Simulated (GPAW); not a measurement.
Computed results, one entry a study.

### How the form of the self-energy moves the gap of AlGaN2 (P3m1)

Symmetry: P3m1, No. 156, trigonal system. Conventional cell: a = 3.145 Å, b = 3.145 Å, c = 5.097 Å, α = 90.00°, β = 90.00°, γ = 120.00°. Nearest to Al lie 4 N at 1.89 to 1.90 Å. Nearest to Ga lie 4 N at 1.93 to 1.96 Å. Nearest to N lie 3 Al at 1.90 Å and 1 Ga at 1.96 Å. N has 1 Al at 1.89 Å and 3 Ga at 1.93 Å nearest. Farther neighbours and most contacts between anions are not listed.

```xyz
4
Lattice="3.1453 0.0000 0.0000 -1.5726 2.7239 0.0000 0.0000 0.0000 5.0969" Properties=species:S:1:pos:R:3 pbc="T T T"
Al    0.0000    0.0000    5.0931
Ga    1.5726    0.9080    2.5340
N     1.5726    0.9080    0.5699
N     0.0000    0.0000    3.2017
```

| Property | Result |
| --- | --- |
| method | DFT, LDA, plane waves, PAW (and 3 further levels or steps) |
| program | GPAW 26.7.0 |
| settings of one run | cutoff 600 eV, GPAW PAW setups 1.2.1 data release, 3×3×4 k-mesh, nbands 210 |
| cost | 6 runs, 2 min in all on 4 MPI ranks of Intel Xeon Platinum 8488C (Sapphire Rapids), shared host (the runs of this entry) |
| notes | The cell and positions are those that the Materials Project relaxed with its own functionals (PBE, PBE+U or r2SCAN), kept fixed. Limits: no spin-orbit coupling. Bands and cutoff are finite, so the gap is not at the basis limit. The miss can reach some tenths of an eV and take either sign; the mesh is an error of its own. The 3×3×4 mesh is coarse for this cell, which bears on the long-range parts of exchange and screening. |
| G0W0, Godby-Needs plasmon pole | 4.507 eV |
| one-shot HSE06 | 4.420 eV |
| G0W0, extrapolated in the cutoff | 4.748 eV |
| one-shot PBE0 | 5.091 eV |
| G0W0, full frequency, Hilbert transform | 4.537 eV |
| known limits | not at the basis limit; no spin-orbit coupling; coarse k mesh |

One-shot HSE06: −0.086 eV against G0W0, Godby-Needs plasmon pole. G0W0, extrapolated in the cutoff: +0.241 eV against G0W0, Godby-Needs plasmon pole, at other bands or cutoff, so not like for like.

[Paths, hosts, dates, memory and timing lines, banners, echoed tables and standing remarks are left out of the program output.]

[Logs are printed without paths, hosts, clocks, repeated set-up lines and the standing remarks that a program may print on its own settings, such as how far it seeks lower states.]

[Runs of the session that timed out or met a known fault of the program may be left out.]

[Hosts, paths, dates, database ids (printed as entryN), source tags and the programs' standing remarks are cut or masked in the printed files.]
